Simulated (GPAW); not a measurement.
# Bands by layer and vacuum level of bilayer T-HfS2, part 2 of 2

Wanted: the bands by layer, the work function or ionisation potential, and valence spectra of bilayer T-HfS2. Spin–orbit coupling is left out of the bands unless a step names it.

GPAW 26.7.0; DFT, PBEsol, PAW datasets of GPAW, plane waves, scalar-relativistic.

So far, gap on the k-mesh (eV): step 2 (relaxing the atoms) 1.19.

**3. Layer-resolved bands, DOS and potential**

This is the main run. States are solved along the surface zone's path and weighed by where they lie along the normal, since photoemission sees the top layers.

run.py

```python
import json
import numpy as np
from ase import Atoms
from ase.parallel import paropen
from gpaw import GPAW, PW, FermiDirac, Mixer, MixerDif, setup_paths

setup_paths.insert(0, '.')
atoms = Atoms(['S', 'Hf', 'S', 'S', 'Hf', 'S'],
              cell=[[3.639664, 0.0, 0.0], [-1.819832, 3.152042, 0.0], [0.0, 0.0, 23.914369]],
              scaled_positions=[[0.333333, 0.666667, 0.686381], [0.0, 0.0, 0.626609], [0.666667, 0.333333, 0.566838], [0.333333, 0.666667, 0.433162], [0.0, 0.0, 0.373391], [0.666667, 0.333333, 0.313619]],
              pbc=(True, True, True))
params = dict(mode=PW(420),
              xc='PBEsol',
              kpts={'size': (12, 12, 1), 'gamma': True},
              occupations=FermiDirac(0.02),
              nbands=-9,
              maxiter=200,
              txt='gs.txt',
              mixer=Mixer(0.05, 8, 80))
atoms.calc = calc = GPAW(**params)
atoms.get_potential_energy()
ef = calc.get_fermi_level()
nk, ns = len(calc.get_ibz_k_points()), calc.get_number_of_spins()
out = dict(free=atoms.get_potential_energy(force_consistent=True), ef=ef, nel=calc.get_number_of_electrons(), cell=atoms.cell[:], frac=atoms.get_scaled_positions(wrap=False),
           eig=[[calc.get_eigenvalues(k, s) for k in range(nk)] for s in range(ns)], forces=atoms.get_forces(apply_constraint=False))
out['v'] = calc.get_electrostatic_potential().mean(axis=(0, 1))
out['site_potential'] = calc.get_atomic_electrostatic_potentials()
dos = calc.dos(shift_fermi_level=False)
e = ef + np.arange(-30, 12, 0.05)
out['e'], out['dos'] = e - ef, dos.raw_dos(e, width=0.12)
kpts = [[0.333333, 0.333333, 0.0], [0.316667, 0.316667, 0.0], [0.3, 0.3, 0.0], [0.283333, 0.283333, 0.0], ..., [0.35, 0.3, 0.0]]  # list cut here
bands = calc.fixed_density(kpts=kpts, symmetry='off', txt='bands.txt', convergence={'bands': -2})
out['band_e'] = [[bands.get_eigenvalues(k, s) for k in range(len(kpts))] for s in range(ns)]
bands.write('bands.gpw', mode='all')
with paropen('out.json', 'w') as f:
    json.dump(out, f, default=lambda a: a.tolist())
```

On the command line:

```
> gpaw-setup -f PBEsol S > setup.log
> gpaw-setup -f PBEsol Hf > setup.log
> OMP_NUM_THREADS=1 mpirun -n 4 gpaw python run.py > run.log
```

Numbers of over 12 decimals in the logs are rounded to 6 here.

The program printed:

```text
__  _  _
 | _ |_)|_||  |
 |__||  | ||/\| - 26.7.0

units:  Angstrom and eV
cores:  4
OpenMP: True

Versions:

Paths:

Git-hashes:

OMP_NUM_THREADS: 1

Environment variables:
  GPAW_CPUPY:          False
  GPAW_DEBUG:          False
  GPAW_MPI_BACKEND:    cgpaw
  GPAW_MPI_OPTIONS:    None
  GPAW_NO_C_EXTENSION: False
  GPAW_NO_GPU_MPI:     False
  GPAW_TRACE:          False
  GPAW_USE_GPUS:       False

Input parameters:
  mode=PW(ecut=420.0),
  kpts=MonkhorstPack(size=(12, 12, 1), gamma=True),
  maxiter=200,
  mixer=Pulay(name='pulay', nmaxold=8, beta=0.05, weight=80, sigma=0.015, g_ss=None),
  nbands=-9,
  occupations=Occupations(name='fermi-dirac', width=0.02, fixmagmom=False),
  xc=XC(name='PBEsol')

Diagonalizing LCAO Hamiltonian
Converting LCAO to pw mode

        S

       Hf
            S

        S

       Hf

            S

Atoms  # Å, Bohr magnetons
|   | symbol |         x |        y |         z |    initial magnetic moments |
|---|--------|-----------|----------|-----------|-----------------------------|
| 0 |      S | -0.000002 | 2.101362 | 16.414369 | ( 0.0000,  0.0000,  0.0000) |
| 1 |     Hf |  0.000000 | 0.000000 | 14.984959 | ( 0.0000,  0.0000,  0.0000) |
| 2 |      S |  1.819834 | 1.050680 | 13.555573 | ( 0.0000,  0.0000,  0.0000) |
| 3 |      S | -0.000002 | 2.101362 | 10.358796 | ( 0.0000,  0.0000,  0.0000) |
| 4 |     Hf |  0.000000 | 0.000000 |  8.929410 | ( 0.0000,  0.0000,  0.0000) |
| 5 |      S |  1.819834 | 1.050680 |  7.500000 | ( 0.0000,  0.0000,  0.0000) |

Unit cell  # Å
| periodic |         x |        y |         z |   lengths |     angles |
|----------|-----------|----------|-----------|-----------|------------|
|      yes |  3.639664 | 0.000000 |  0.000000 |  3.639664 |  90.000000 |
|      yes | -1.819832 | 3.152042 |  0.000000 |  3.639664 |  90.000000 |
|      yes |  0.000000 | 0.000000 | 23.914369 | 23.914369 | 119.999996 |

Number of symmetries: 2
Symmetry operations  # r_c * U_cc + t_c -> r_c
|   | kind |            matrix            |
|---|------|------------------------------|
| 0 |  E   |  1, 0, 0,  0, 1, 0,  0, 0, 1 |
| 1 |  i   | -1, 0, 0,  0,-1, 0,  0, 0,-1 |

BZ-sampling:
  Number of BZ points: 144
  Number of IBZ points: 74

  Monkhorst-Pack size: [12, 12, 1]
  Monkhorst-Pack shift: [0.041667, 0.041667, 0.0]

K-points  # in reciprocal-cell coordinates
|     |                                coordinates |     weight |
|-----|--------------------------------------------|------------|
|   0 | ( -0.00000000,  -0.00000000,   0.00000000) | 0.00694444 |
|   1 | ( -0.00000000,   0.08333333,   0.00000000) | 0.01388889 |
|   2 | ( -0.00000000,   0.16666667,   0.00000000) | 0.01388889 |
|   3 | ( -0.00000000,   0.25000000,   0.00000000) | 0.01388889 |
|   4 | ( -0.00000000,   0.33333333,   0.00000000) | 0.01388889 |
|   5 | ( -0.00000000,   0.41666667,   0.00000000) | 0.01388889 |
|   6 | ( -0.00000000,   0.50000000,   0.00000000) | 0.00694444 |
|   7 | (  0.08333333,  -0.41666667,   0.00000000) | 0.01388889 |
|   8 | (  0.08333333,  -0.33333333,   0.00000000) | 0.01388889 |
|   9 | (  0.08333333,  -0.25000000,   0.00000000) | 0.01388889 |
| ... |                                            |            |
|  73 | (  0.50000000,   0.50000000,   0.00000000) | 0.00694444 |

Plane wave coefficients: 5414
Cutoff: 420.0 eV

Spin-components: 1 (collinear spins)
Bands:           33
Projectors:      32
Spin-degeneracy: 2
Datatype:        complex128

  Storage: CPU
  Wave functions: 206_104_800 bytes (51_526_200 per core)
  Projectors: 162_385_600 bytes (40_596_400 per core)

Parallelization:
  kpt:    4
  domain: 1
  band:   1

Density:
  Valence electrons: 48.0
  Components: 1
  Grid points: [ 18  18 120]
  Charge: 0.0  # |e|

Potential:
  Grid points: [ 18  18 120]

species:
  S:
    name:    Sulfur
    Z:       16.0
    valence: 6
    core:    10
    charge:  0.0  # [|e|]
    compensation charges:
      type: gauss
      rc: 0.24  # [Å]
      lmax: 2
    cutoffs:
      filter: 1.77  # [Å]
      core: 1.66  # [Å]
    projectors
    | kind |    occ | energy [eV] | rcut [Å] |
    |------|--------|-------------|----------|
    |   3s |  2.000 |     -17.192 |    0.974 |
    |   3p |  4.000 |      -6.978 |    0.979 |
    |    s |        |      10.020 |    0.974 |
    |    p |        |      20.234 |    0.979 |
    |    d |        |       0.000 |    0.900 |

    Using partial waves for S as LCAO basis

  Hf:
    name:    Hafnium
    Z:       72.0
    valence: 12
    core:    60
    charge:  0.0  # [|e|]
    compensation charges:
      type: gauss
      rc: 0.41  # [Å]
      lmax: 2
    cutoffs:
      filter: 2.36  # [Å]
      core: 4.02  # [Å]
    projectors
    | kind |    occ | energy [eV] | rcut [Å] |
    |------|--------|-------------|----------|
    |   5s |  2.000 |     -66.855 |    1.397 |
    |   6s |  2.000 |      -5.120 |    1.397 |
    |   5p |  6.000 |     -35.615 |    1.307 |
    |   6p |  0.000 |      -1.375 |    1.307 |
    |   5d |  2.000 |      -2.724 |    1.334 |
    |    d |        |      24.487 |    1.334 |

    Using partial waves for Hf as LCAO basis

Reference energy: -862885.547954  # eV

eigensolver:
  PPCG
  Converge bands: occupied
  niter=2

density mixing:
  Pulay-Mixer
  Linear mixing parameters: 0.05
  Old densities: 8
  Fourier metric: weight=80, sigma=0.015

occupation numbers:
  Fermi-Dirac:
    width: 0.0200  # eV

poisson solver:
  ecut: 3360.0  # eV

xc functional:
  name: PBEsol with 2 nearest neighbor stencil

Initialization done in: 4.087 s

convergence criteria:
- Maximum [total energy] change in last 3 cyles: 0.0005 eV / valence electron
- Maximum integral of absolute [dens]ity change: 0.0001 electrons / valence electron
- Maximum integral of absolute [eigenst]ate change: 4e-08 eV^2 / valence electron
maximum number of iterations: 200

SCF iterations
|iter     |     time |      energy | eigst |  dens |
|---------|----------|-------------|-------|-------|
|iter:   1|       0s |  -44.588174 | -0.02 |       |
|iter:   2|       4s |  -44.265494 | -1.45 | -1.03 |
|iter:   3|       7s |  -43.180191 | -0.96 | -1.08 |
|iter:   4|      10s |  -43.072079 | -1.62 | -1.36 |
|iter:   5|      13s |  -43.037434 | -1.94 | -1.49 |
|iter:   6|      16s |  -43.053856 | -2.11 | -1.70 |
|iter:   7|      19s |  -43.035213c| -2.52 | -1.82 |
|iter:   8|      22s |  -43.036881c| -3.59 | -2.74 |
|iter:   9|      25s |  -43.036171c| -4.47 | -2.63 |
|iter:  10|      28s |  -43.035893c| -4.89 | -2.75 |
|iter:  11|      31s |  -43.035156c| -3.94 | -2.81 |
|iter:  12|      34s |  -43.035152c| -5.51 | -3.60 |
|iter:  13|      37s |  -43.035155c| -5.99 | -3.69 |
|iter:  14|      40s |  -43.035154c| -6.35 | -4.01c|
|iter:  15|      43s |  -43.035154c| -7.14 | -4.32c|
|iter:  16|      47s |  -43.035154c| -7.18 | -4.36c|
|iter:  17|      48s |  -43.035154c| -7.61c| -4.81c|

Converged in 17 steps
SCF loop duration: 50.602 s (2.977 s/step)
Energy contributions relative to reference atoms: (reference = -862885.547954)

Energy contributions:
  Kinetic:          36.030073
  Coulomb:         -41.809992
  Zero:             -0.673602
  External:          0.000000
  Xc:              -36.581633
  Entropy:          -0.000000
  Spinorbit:         0.000000
  ----------------------------
  Free energy:     -43.035154
  Extrapolated:    -43.035154

dipole moment: (-13.238869, -22.930397, -0.000190)  # |e|*Ang

Fermi level: -0.215
Eigenvalues  # (at kpt = [-0.000, -0.000, 0.000])
| band index |      eig [eV] | occ [0-2] |
|------------|---------------|-----------|
|          0 |       -62.559 |     2.000 |
|        ... |               |           |
|         16 |        -3.468 |     2.000 |
|         17 |        -3.468 |     2.000 |
|         18 |        -1.992 |     2.000 |
|         19 |        -1.217 |     2.000 |
|         20 |        -0.822 |     2.000 |
|         21 |        -0.822 |     2.000 |
|         22 |        -0.777 |     2.000 |
|         23 |        -0.777 |     2.000 |
|         24 |         1.192 |     0.000 |
|         25 |         1.192 |     0.000 |
|         26 |         1.207 |     0.000 |
|         27 |         1.207 |     0.000 |
|         28 |         1.958 |     0.000 |
|         29 |         2.094 |     0.000 |
|         30 |         4.595 |     0.000 |
|         31 |         4.904 |     0.000 |
|         32 |         4.946 |     0.000 |

Gap: 1.200 eV
Transition (v -> c):
  (s=0, k=0, n=23, [-0.00, -0.00, 0.00]) -> (s=0, k=73, n=24, [0.50, 0.50, 0.00])
Direct/indirect transitions are different
Direct gap: 1.954 eV
Transition at: (s=0, k=33, n=23, [0.25, -0.25, 0.00])

Forces  # eV/Ang
|        x |        y |        z |
|----------|----------|----------|
|  0.00001 |  0.00002 | -0.00264 |  # S    0
| -0.00000 | -0.00000 |  0.00592 |  # Hf   1
| -0.00001 | -0.00002 | -0.02335 |  # S    2
|  0.00001 |  0.00002 |  0.02335 |  # S    3
|  0.00000 |  0.00000 | -0.00592 |  # Hf   4
| -0.00001 | -0.00002 |  0.00264 |  # S    5

Force computation time: 0.301  # s

timing:  # [seconds]
  Total:  192.726  # ━━━━━━━━━━━━━━━━━━━━━━━━━━━━━━━━━━━━━━━━━━━━━━━━━━━━━━━━
  Init:     3.794  # ━
  SCF:     50.602  # ━━━━━━━━━━━━━━╸
  Forces:   0.301  #

Max RSS: 393.164  # MiB
```

Elapsed: 3.2 min, on 4 MPI ranks of Intel Xeon 6975P-C (Granite Rapids), shared host; 13 min of CPU time.

Numbers from this step:

- free energy: -43.04 eV
- gap on the k-mesh: 1.200 eV
- ionisation potential, upper face: 6.393 eV
- upper vacuum level less the lowest empty level (Kohn–Sham affinity): 5.193 eV
- ionisation potential, lower face: 6.393 eV

A(k,E), total over k along the path and E. Zero: valence-band maximum.

Ten even steps from '0' (0.04 eV⁻¹) to '9' (5.96 eV⁻¹), each cell a mean:
```
000011111100000111100011100000
123333321000000001234666654221
764211123210001134554322235677
334443212343334444210000000123
333455666544344421000000001333
000011222457775433110000023100
000000000001111112333333320000
000000000000100000001111100000
000000000113431110000000000000
000001233478787543211000000000
001233235662225555565444321100
444322343311211331234555665444
987666543111111133223344457799
224676554445655446777777777522
345334554554344544444444443453
975567654322222345542211122369
234321111222222221133210012343
000000000000100000001333333100
000000000000000000000001100000
000000000000000000000000000000
000000000000000000000000000000
000000000000000000000000000000
```
Columns: k along the path (Å⁻¹) from 0 to 2.72; rows upwards: E (eV) from -7.14 to 4.91.

A(k,E), top over k along the path and E. Zero: valence-band maximum.

Ten even steps from '0' (0.01 eV⁻¹) to '9' (1.85 eV⁻¹), each cell a mean:
```
000112111100000111100111110000
224555421000000001236899985322
975321133210001135776433357889
445543212343334455311000001134
444556777654445531000000001344
000111223468986543210000023100
000000000011111112344333320000
000000000000100000001111100000
000000000112431110000000000000
000001233467677543211000000000
001233225652225555555444321100
344322343311211321234555665443
987666443111111133223333457799
224676554456665456777777777522
345334555554445554554444443453
965567665432223345542211112369
233321111223333221133210012332
000000000000110000001333333100
000000000000000000000001100000
000000000000000000000000000000
000000000000000000000000000000
000000000000000000000000000000
```
Columns: k along the path (Å⁻¹) from 0 to 2.72; rows upwards: E (eV) from -7.14 to 4.91.

A(k,E), middle over k along the path and E. Zero: valence-band maximum.

Ten even steps from '0' (0.01 eV⁻¹) to '9' (2.05 eV⁻¹), each cell a mean:
```
000001101000000011000000000000
000011110000000000112211111100
331100012210000123321100011233
122222111233333332100000000011
112233444332222210000000000221
000001111233333222100000022100
000000000000000001222222210000
000000000000000000000111000000
000000000113541110000000000000
000001333579898643311000000000
001244335763225655665544321100
445322444311111331234555665544
987666543100000133223333457789
224675544334444345766677767522
345333443433233433443444443443
975456653221111234543211122469
344431111222222221133110012343
000000000000000000001333333100
000000000000000000000001100000
000000000000000000000000000000
000000000000000000000000000000
000000000000000000000000000000
```
Columns: k along the path (Å⁻¹) from 0 to 2.72; rows upwards: E (eV) from -7.14 to 4.91.

Peaks of A(k,E) at the labelled points: for each region the eleven nearest the zero at most, each over 6 % of that point's highest, and the highest may be left out; weight and spread sum the levels within three half widths or 0.3 eV, so near peaks share levels. Peaks of the spectral function, the first 40 of 51 rows:

| point | weight on | E (eV) | A (1/eV) | weight near the peak | rms spread of levels (eV) |
| --- | --- | --- | --- | --- | --- |
| K | total | -3.52 | 7.342 | 6 | 0.145 |
| K | total | -1.84 | 8.283 | 6 | 0.087 |
| K | total | 2.66 | 3.377 | 2 | 0.042 |
| K | total | 3.58 | 5.715 | 4 | 0.077 |
| K | top | -3.5 | 2.21 | 1.799 | 0.147 |
| K | top | -1.84 | 2.563 | 1.842 | 0.085 |
| K | top | 2.66 | 1.315 | 0.782 | 0.042 |
| K | top | 3.58 | 2.19 | 1.533 | 0.077 |
| K | middle | -3.56 | 2.569 | 2.077 | 0.138 |
| K | middle | -1.84 | 2.843 | 2.09 | 0.091 |
| K | middle | 2.66 | 0.57 | 0.33 | 0.042 |
| K | middle | 3.58 | 1.07 | 0.748 | 0.077 |
| Γ | total | -4.32 | 1.98 | 2 | 0.23 |
| Γ | total | -3.88 | 2.071 | 2 | 0.23 |
| Γ | total | -2.7 | 6.521 | 4 | 0.007 |
| Γ | total | -1.22 | 2.027 | 1 | 0 |
| Γ | total | -0.02 | 6.745 | 5 | 0.168 |
| Γ | total | 1.98 | 6.634 | 4 | 0.008 |
| Γ | total | 2.78 | 3.267 | 2 | 0.068 |
| Γ | top | -4.32 | 0.654 | 0.697 | 0.229 |
| Γ | top | -3.88 | 0.753 | 0.697 | 0.229 |
| Γ | top | -2.7 | 2.211 | 1.357 | 0.007 |
| Γ | top | -1.22 | 0.643 | 0.32 | 0 |
| Γ | top | -0.02 | 1.842 | 1.388 | 0.175 |
| Γ | top | 1.98 | 2.543 | 1.55 | 0.008 |
| Γ | top | 2.78 | 0.987 | 0.58 | 0.068 |
| Γ | middle | -4.32 | 0.611 | 0.557 | 0.227 |
| Γ | middle | -3.88 | 0.516 | 0.557 | 0.227 |
| Γ | middle | -2.7 | 1.726 | 1.055 | 0.007 |
| Γ | middle | -1.22 | 0.63 | 0.305 | 0 |
| Γ | middle | -0.02 | 2.769 | 1.993 | 0.154 |
| Γ | middle | 1.98 | 1.069 | 0.61 | 0.008 |
| Γ | middle | 2.8 | 1.074 | 0.701 | 0.068 |
| M | total | -4.82 | 3.251 | 2 | 0.023 |
| M | total | -2.98 | 3.095 | 4 | 0.324 |
| M | total | -2.38 | 5.922 | 5 | 0.247 |
| M | total | -1.1 | 5.152 | 4 | 0.175 |
| M | total | 1.24 | 3.181 | 2 | 0.038 |
| M | total | 4.04 | 6.364 | 4 | 0.018 |
| M | top | -4.82 | 1.01 | 0.621 | 0.023 |

The planar mean, electrostatic potential oscillates, so the rows of the table below give means over windows of 1 Å about each position, cut where the curve ends. Its maxima inside the range that stand out by 2 % of the span (Å: eV): 8.1: -5.92, 9.8: -5.88, 12.0: 5.97, 14.1: -5.88, 15.8: -5.92. Its minima: 7.6: -13.1, 9.0: -16.6, 10.4: -13.2, 13.6: -13.2, 14.9: -16.6, 16.3: -13.1.

From the valence-band maximum. The planar mean, electrostatic potential by z; means over each step:

| z (Å) | planar mean, electrostatic potential (eV) |
| --- | --- |
| 0 | 6.39 |
| 1 | 6.39 |
| 2 | 6.39 |
| 3 | 6.39 |
| 4 | 6.39 |
| 5 | 6.37 |
| 6 | 5.88 |
| 7 | -2.76 |
| 8 | -8.66 |
| 9 | -13.5 |
| 10 | -9.08 |
| 11 | -0.349 |
| 12 | 5.69 |
| 13 | -1.79 |
| 14 | -8.82 |
| 15 | -13.6 |
| 16 | -8.91 |
| 17 | -1.27 |
| 18 | 6.00 |
| 19 | 6.38 |
| 20 | 6.39 |
| 21 | 6.39 |
| 22 | 6.39 |
| 23 | 6.39 |

The DOS has structure finer than the step of the table below, so its rows give means over 0.5 eV, whole bins alone (the curve runs from -14.1 to 4.66 eV). Peaks (eV: height): -11.44: 15.3, -3.44: 9.01, -2.44: 12.6, -1.14: 7.05, 2.26: 4.73, 4.06: 9.95.

The DOS by E, zero at the valence-band maximum; means over each step:

| E (eV) | DOS (states/eV/cell) |
| --- | --- |
| -13.5 | 0 |
| -13.0 | 0.303 |
| -12.5 | 1.45 |
| -12.0 | 2.77 |
| -11.5 | 10.3 |
| -11.0 | 1.14 |
| -10.5 | 0 |
| -10.0 | 0 |
| -9.5 | 0 |
| -9.0 | 0 |
| -8.5 | 0 |
| -8.0 | 0 |
| -7.5 | 0 |
| -7.0 | 0 |
| -6.5 | 0 |
| -6.0 | 0 |
| -5.5 | 0 |
| -5.0 | 0.316 |
| -4.5 | 2.32 |
| -4.0 | 3.68 |
| -3.5 | 6.59 |
| -3.0 | 4.60 |
| -2.5 | 9.46 |
| -2.0 | 6.57 |
| -1.5 | 4.84 |
| -1.0 | 5.42 |
| -0.5 | 3.48 |
| 0.0 | 0.726 |
| 0.5 | 3.9e-4 |
| 1.0 | 0.253 |
| 1.5 | 2.42 |
| 2.0 | 3.77 |
| 2.5 | 3.06 |
| 3.0 | 2.79 |
| 3.5 | 4.38 |
| 4.0 | 7.17 |

Electrostatic potential energy averaged over the atom's compensation charge by atom:

| atom | electrostatic potential energy averaged over the atom's compensation charge (eV) |
| --- | --- |
| S1 | -187 |
| Hf2 | -94 |
| S3 | -187 |
| S4 | -187 |
| Hf5 | -94 |
| S6 | -187 |

States with weight above 0.08 nearest the zero at K of the zone, within the window kept, -4.8 to 5.0 eV (levels that the program groups as degenerate share a row):

| E (eV) | weight, total | weight, top | weight, middle |
| --- | --- | --- | --- |
| -3.55 | 2.00 | 0.43 | 0.99 |
| -3.46 | 2.00 | 0.79 | 0.36 |
| -1.92 | 2.00 | 0.66 | 0.61 |
| -1.89 | 1.00 | 0.28 | 0.41 |
| -1.77 | 2.00 | 0.65 | 0.61 |
| -1.69 | 1.00 | 0.25 | 0.45 |
| 2.62 | 1.00 | 0.39 | 0.17 |
| 2.71 | 1.00 | 0.40 | 0.16 |
| 3.51 | 2.00 | 0.76 | 0.39 |
| 3.66 | 2.00 | 0.77 | 0.36 |

States with weight above 0.08 nearest the zero at Γ of the zone, within the window kept, -4.8 to 5.0 eV (levels that the program groups as degenerate share a row):

| E (eV) | weight, total | weight, top | weight, middle |
| --- | --- | --- | --- |
| -2.70 | 2.00 | 0.68 | 0.54 |
| -2.69 | 2.00 | 0.68 | 0.52 |
| -1.22 | 1.00 | 0.32 | 0.30 |
| -0.44 | 1.00 | 0.31 | 0.32 |
| -0.04 | 2.00 | 0.54 | 0.84 |
| 0.00 | 2.00 | 0.54 | 0.84 |
| 1.97 | 2.00 | 0.77 | 0.31 |
| 1.98 | 2.00 | 0.78 | 0.30 |
| 2.73 | 1.00 | 0.30 | 0.32 |
| 2.87 | 1.00 | 0.28 | 0.38 |

States with weight above 0.08 nearest the zero at M of the zone, within the window kept, -4.8 to 5.0 eV (levels that the program groups as degenerate share a row):

| E (eV) | weight, total | weight, top | weight, middle |
| --- | --- | --- | --- |
| -2.48 | 1.00 | 0.29 | 0.36 |
| -2.42 | 1.00 | 0.31 | 0.32 |
| -2.31 | 1.00 | 0.38 | 0.21 |
| -2.26 | 1.00 | 0.26 | 0.43 |
| -1.49 | 1.00 | 0.33 | 0.30 |
| -1.15 | 1.00 | 0.29 | 0.37 |
| -1.07 | 1.00 | 0.30 | 0.35 |
| -1.06 | 1.00 | 0.28 | 0.40 |
| 1.20 | 1.00 | 0.34 | 0.25 |
| 1.27 | 1.00 | 0.31 | 0.32 |

The largest force component on a free atom is 0.023 eV/Å, so the atoms are at rest for these settings too.

**4. Results**

| Item | Value |
| --- | --- |
| ionisation potential | 6.39 eV |
| electron affinity (Kohn–Sham) | 5.19 eV |

**Reading.** The valence top of bilayer T-HfS2 lies 6.39 eV below the vacuum and the lowest empty level 5.19 eV. The gap on the path is indirect, from Γ to M. The structure comes from a computed Materials Project entry, not from a measurement. The in-plane lattice is the parent's, not this functional's own, and band edges are sensitive to such strain. Spin–orbit coupling is left out, which matters for the heavy atoms here. The affinity uses the Kohn–Sham gap, which is too small, so the true affinity is lower and the true ionisation potential usually higher.

[Logs are printed without paths, hosts, clocks, repeated set-up lines and the standing remarks that a program may print on its own settings, such as how far it seeks lower states.]

[Hosts, paths, dates, database ids (printed as entryN), source tags and the programs' standing remarks are cut or masked in the printed files.]

[Maps of the electrostatic potential energy from the unnamed code leave out the sawtooth potential of an applied field or a dipole correction, so their vacuum need not be flat; work functions include it.]
